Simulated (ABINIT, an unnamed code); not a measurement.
# Iridium (Fm-3m): phonons and their coupling to the electrons, part 2 of 2

Aim: phonons of metallic Iridium (Fm-3m) and how strongly they couple to the electrons.

ABINIT 10.8.3; DFT PBE, scalar-relativistic, plane waves, PseudoDojo norm-conserving pseudopotentials.

So far, electron-phonon coupling constant: step 10 (coupling on the Fermi surface) 0.409; step 11 (integration Gaussian, broadening 0.005 Ha) 0.418. Also logarithmic mean frequency weighted by the coupling (K): step 10 209. The relaxed cell has a = 3.867 Å (conventional setting).

The database entry behind the starting cell differs from later determinations by our own check (0.1 to 0.3 % short, probably kX units), so it need not match the best structure at ambient conditions.

### 12. Coupling on the Fermi surface

The same sum with Gaussians of 0.27 eV shows how far λ hangs on the way of summing.

Contents of eph.abi:

```
# electron-phonon driver
optdriver 7
eph_task 1
getwfk_filepath "nscfo_WFK"
getddb_filepath "all_DDB"
getdvdb_filepath "all_DVDB"
ddb_ngqpt 6 6 6
eph_intmeth 1
eph_fsmear 0.01
eph_fsewin 0.15
symdynmat 0
dipdip 0
dipquad 0
quadquad 0
ph_ngqpt 18 18 18
ph_nqshift 1
ph_qshift 0.0 0.0 0.0
ph_intmeth 1
ph_smear 3.0 meV
ph_ndivsm 8
ph_nqpath 3
ph_qpath 
    0.0 0.0 0.0
    0.5 0.0 0.5
    0.625 0.25 0.625
prtphdos 0

# basis, mesh and filling
ecut 30.0
ngkpt 24 24 24
nshiftk 1
shiftk 0.0 0.0 0.0
istwfk *1
occopt 7
tsmear 0.01
nband 15
nstep 100
diemac 1000000.0
prtebands 0
prtgsr 0

# cell and atoms
acell 3*1.0 Angstrom
rprim 
    0.0 1.933734599 1.933734599
    1.933734599 0.0 1.933734599
    1.933734599 1.933734599 0.0
ntypat 1
znucl 77
natom 1
typat 1
xred 
    0.0 0.0 0.0
pp_dirpath "./pseudo"
pseudos "Ir.upf"
```

On the command line:

```
$ OMP_NUM_THREADS=1 mpirun -n 16 abinit eph.abi > eph.log
```

Read from the output:

```
electron-phonon coupling constant                   : 0.4213
logarithmic mean frequency weighted by the coupling : 208.1 K
```

Couplings of single modes at the solved wavevectors; frequencies and widths converted from Hartree. Mode couplings, the first 40 of 45 rows:

| q (fractions) | mode | frequency (cm⁻¹) | lambda | linewidth (GHz) |
| --- | --- | --- | --- | --- |
| 0.1667 0 0 | 1 | 68.2 | 0.0623 | 3.17 |
| 0.1667 0 0 | 2 | 68.2 | 0.0623 | 3.17 |
| 0.1667 0 0 | 3 | 126.5 | 0.0494 | 8.63 |
| 0.3333 0 0 | 1 | 97.9 | 0.1852 | 19.41 |
| 0.3333 0 0 | 2 | 97.9 | 0.1852 | 19.41 |
| 0.3333 0 0 | 3 | 183.6 | 0.1061 | 39.11 |
| 0.5 0 0 | 1 | 113.8 | 0.1605 | 22.71 |
| 0.5 0 0 | 2 | 113.8 | 0.1605 | 22.71 |
| 0.5 0 0 | 3 | 193.5 | 0.0853 | 34.91 |
| 0.1667 0.1667 0 | 1 | 87 | 0.0645 | 5.34 |
| 0.1667 0.1667 0 | 2 | 87 | 0.0645 | 5.34 |
| 0.1667 0.1667 0 | 3 | 135.7 | 0.0152 | 3.07 |
| 0.3333 0.1667 0 | 1 | 112.2 | 0.1072 | 14.74 |
| 0.3333 0.1667 0 | 2 | 133.4 | 0.0389 | 7.58 |
| 0.3333 0.1667 0 | 3 | 172.4 | 0.087 | 28.26 |
| 0.5 0.1667 0 | 1 | 126.6 | 0.1236 | 21.64 |
| 0.5 0.1667 0 | 2 | 137.9 | 0.1847 | 38.36 |
| 0.5 0.1667 0 | 3 | 185 | 0.131 | 48.99 |
| -0.3333 0.1667 0 | 1 | 118.7 | 0.1819 | 28 |
| -0.3333 0.1667 0 | 2 | 137.3 | 0.1328 | 27.38 |
| -0.3333 0.1667 0 | 3 | 182.6 | 0.1296 | 47.24 |
| -0.1667 0.1667 0 | 1 | 106.4 | 0.0296 | 3.67 |
| -0.1667 0.1667 0 | 2 | 120.9 | 0.0487 | 7.78 |
| -0.1667 0.1667 0 | 3 | 160.1 | 0.0748 | 20.94 |
| 0.3333 0.3333 0 | 1 | 128 | 0.1556 | 27.88 |
| 0.3333 0.3333 0 | 2 | 128 | 0.1556 | 27.88 |
| 0.3333 0.3333 0 | 3 | 186.6 | 0.1069 | 40.68 |
| 0.5 0.3333 0 | 1 | 134.5 | 0.1904 | 37.62 |
| 0.5 0.3333 0 | 2 | 154.8 | 0.1741 | 45.61 |
| 0.5 0.3333 0 | 3 | 182.7 | 0.1368 | 49.9 |
| -0.3333 0.3333 0 | 1 | 122.6 | 0.2969 | 48.8 |
| -0.3333 0.3333 0 | 2 | 152.2 | 0.2659 | 67.32 |
| -0.3333 0.3333 0 | 3 | 160.5 | 0.282 | 79.37 |
| 0.5 0.5 0 | 1 | 141.3 | 0.1714 | 37.42 |
| 0.5 0.5 0 | 2 | 141.3 | 0.1714 | 37.42 |
| 0.5 0.5 0 | 3 | 191.1 | 0.1546 | 61.71 |
| 0.5 0.3333 0.1667 | 1 | 144.5 | 0.1296 | 29.59 |
| 0.5 0.3333 0.1667 | 2 | 149.6 | 0.0753 | 18.42 |
| 0.5 0.3333 0.1667 | 3 | 177.8 | 0.1116 | 38.59 |
| -0.3333 0.3333 0.1667 | 1 | 148.8 | 0.2735 | 66.18 |

ω_log is not in the output file: it is worked out here from the mode couplings with the weights of the stars. The run also writes an interpolated α²F; it is smeared by 3 meV, which distorts soft spectra, and is not used here.

λ sums to 0.42 on the q mesh, where the acoustic modes at Γ count as zero, against 0.41 by tetrahedra; the strongest single coupling, 0.30, is that of mode 1 at q = (-0.3333 0.3333 0).

### 13. The ways of summing compared

On a dense enough mesh, tetrahedra and narrow Gaussians give the same coupling.

λ by way of summing:

| Fermi-surface sums | lambda (q mesh) | ω_log (K) |
| --- | --- | --- |
| tetrahedra | 0.4094 | 208.9 |
| Gaussian 0.005 Ha | 0.4184 | 208.9 |
| Gaussian 0.01 Ha | 0.4213 | 208.1 |

On the q mesh λ spans 0.41 to 0.42, so the totals agree within 3 %; the q mesh is not tested by this.

### 14. An estimate of Tc

The McMillan formula in Allen and Dynes' form turns λ and ω_log into an estimate; the Coulomb term μ* isn't computed, so a range is typed.

From lambda and omega_log of the tetrahedron sum on the q mesh; mu* is typed. Tc by μ*:

| mu* | Tc (K) |
| --- | --- |
| 0.1 | 0.999 |
| 0.13 | 0.454 |
| 0.16 | 0.156 |

With λ = 0.41 (the sum on the mesh) the estimate falls from 1.00 to 0.16 K over the range of μ*; Tc hangs exponentially on λ, whose q mesh was not tested.

### 15. Cross-check with the unnamed code

The same cell goes through another code at the same cutoff. The files are of one family, but the unnamed code's library holds files of its own making for some heavy elements, so those for Ir may differ.

This step: DFT PBE, scalar-relativistic, plane waves, norm-conserving pseudopotentials of its library (PseudoDojo's, some remade) (unnamed code).

Contents of input.yaml:

```yaml
crystal:
  lattice:
    - [0.0, 1.9337345992, 1.9337345992]
    - [1.9337345992, 0.0, 1.9337345992]
    - [1.9337345992, 1.9337345992, 0.0]
  atoms:
    - { symbol: Ir, position: [0.0, 0.0, 0.0] }
kpoints:
  mp_grid: { grid: [12, 12, 12] }
hamiltonian:
  xc: pbe
  pseudopotentials: { kind: nc, accuracy: standard }
scf:
  occupations: { method: gaussian, width: 0.27211 }
output:
  eigenvalues: true
basis:
  ecutwfc: 816.342
phonons:
  method: dfpt
  qmesh: [6, 6, 6]
  temperatures: { t_max: 1000, t_step: 50 }
  qpath:
    path:
      - [[0.0, 0.0, 0.0], [0.5, 0.0, 0.5], [0.625, 0.25, 0.625]]
      - [[0.375, 0.375, 0.75], [0.0, 0.0, 0.0], [0.5, 0.5, 0.5], [0.5, 0.25, 0.75], [0.5, 0.0, 0.5]]
    npoints: 10
  electrical_resistivity: { temperatures: [77, 300], mesh: [24, 24, 24] }
```

On the command line:

```
$ dft run input.yaml --threads 16 --pin off --max-ram 32768MiB --backend cpu --events-out ev --progress --plain --runs-dir out
```

Run time: 2.8 min. Hardware: 16 threads; peak memory 6.7 GiB.

Numbers from this step:

| Item | Value |
| --- | --- |
| sum-rule residual before enforcement | 2.80e-4 eV/Å² |
| mean frequency | 144.8 cm⁻¹ |
| Debye temperature (second moment) | 274 K |
| logarithmic mean frequency | 141.5 cm⁻¹ |
| electron-phonon coupling constant | 0.4068 |
| logarithmic mean frequency weighted by the coupling | 202.6 K |
| lowest mode on the q mesh (acoustic ones at the zone centre apart) | 68.22 cm⁻¹ |
| zero-point energy per atom | 26.92 meV |
| vibrational entropy at 300 K | 35.12 J/(mol atoms K) |

Alpha^2 F against phonon energy; read off at these points:

| phonon energy (meV) | alpha^2 F |
| --- | --- |
| 2.00 | 0 |
| 2.50 | 1.0e-4 |
| 3.00 | 2.0e-4 |
| 3.50 | 3.0e-4 |
| 4.00 | 4.0e-4 |
| 4.50 | 5.2e-4 |
| 5.00 | 7.0e-4 |
| 5.50 | 8.0e-4 |
| 6.00 | 0.001 |
| 6.50 | 0.00129 |
| 7.00 | 0.00153 |
| 7.50 | 0.00197 |
| 8.00 | 0.00241 |
| 8.50 | 0.00315 |
| 9.00 | 0.00428 |
| 9.50 | 0.00611 |
| 10.00 | 0.0104 |
| 10.50 | 0.0163 |
| 11.00 | 0.0226 |
| 11.50 | 0.0294 |
| 12.00 | 0.0398 |
| 12.50 | 0.0529 |
| 13.00 | 0.0701 |
| 13.50 | 0.0957 |
| 14.00 | 0.136 |
| 14.50 | 0.161 |
| 15.00 | 0.283 |
| 15.50 | 0.304 |
| 16.00 | 0.404 |
| 16.50 | 0.517 |
| 17.00 | 0.536 |
| 17.50 | 0.625 |
| 18.00 | 0.633 |
| 18.15 | 0.665 |
| 18.50 | 0.523 |
| 19.00 | 0.193 |
| 19.50 | 0.160 |
| 20.00 | 0.274 |
| 20.50 | 0.293 |
| 21.00 | 0.327 |
| 21.50 | 0.379 |
| 22.00 | 0.577 |
| 22.50 | 0.339 |
| 23.00 | 0.110 |
| 23.50 | 0.0302 |

### 16. Side by side: ABINIT PseudoDojo and the unnamed code, library NC

Worked out from the results:

```yaml
root_mean_square_difference: 0.02 cm⁻¹
largest_difference: 0.05 cm⁻¹
root_mean_square_difference_on_the_path: 0 cm⁻¹
largest_difference_on_the_path: 0.1 cm⁻¹
```

The two runs side by side. Further quantities:

| quantity | ABINIT PseudoDojo | unnamed code, library NC |
| --- | --- | --- |
| λ | 0.4094 | 0.407 |
| ω_log (K) | 208.9 | 202.6 |

The interpolated bands of the two lie on top of each other.

At the solved wavevectors the largest difference (acoustic modes at Γ apart) is 0.03 % of the highest mode.

### 17. Outcome

```json
{
  "space group after relaxation": "Fm-3m",
  "volume per atom": "14.5 Å³",
  "q mesh": "6×6×6",
  "lowest mode on the q mesh (acoustic ones at the zone centre apart)": "68.2 cm⁻¹",
  "zero-point energy per atom": "26.9 meV",
  "heat capacity at 300 K": "23.9 J/(mol atoms K)",
  "vibrational entropy at 300 K": "35.1 J/(mol atoms K)",
  "electron-phonon coupling constant": "0.409",
  "logarithmic mean frequency weighted by the coupling": "208.9 K",
  "density of states at the Fermi level": "0.936 states/eV/cell",
  "imaginary modes on the q mesh": "none",
  "largest difference from the unnamed code, library NC": "0.05 cm⁻¹"
}
```

The electron-phonon coupling of Iridium (Fm-3m) is weak, λ = 0.41 with ω_log = 209 K, which gives an estimated Tc of 0.45 K at μ* = 0.13; the meshes were not tested. Iridium (Fm-3m) is dynamically stable on the 6×6×6 mesh; its spectrum reaches 194 cm⁻¹. The base run prints -0.87 GPa, mostly the error of a finite basis; the relaxation, with a smoothed and higher cutoff, had brought the cell to rest. λ is 0.41 by tetrahedra on the dense mesh and 0.41 by the unnamed code's sums without a broadening; neither is converged in the meshes. ABINIT PseudoDojo and the unnamed code, library NC agree to 0.05 cm⁻¹ (0.03 % of the highest mode compared) on all solved modes but the acoustic ones at Γ. These are harmonic frequencies at zero temperature: anharmonic shifts and linewidths and thermal expansion are left out. Spin-orbit coupling is left out, which can matter for the heavy elements here. In a metal the frequencies hang on the k mesh and the smearing, most of all near Kohn anomalies. The unnamed code warns that the cutoff lies 12 % under the one recommended for these files; agreement at one cutoff is not convergence.

[Host names and launcher messages were left out of these logs when they were recorded.]

[Logs are printed without paths, hosts, clocks, repeated set-up lines and the standing remarks that a program may print on its own settings, such as how far it seeks lower states.]

[Hosts, paths, dates, database ids (printed as entryN), source tags and the programs' standing remarks are cut or masked in the printed files.]
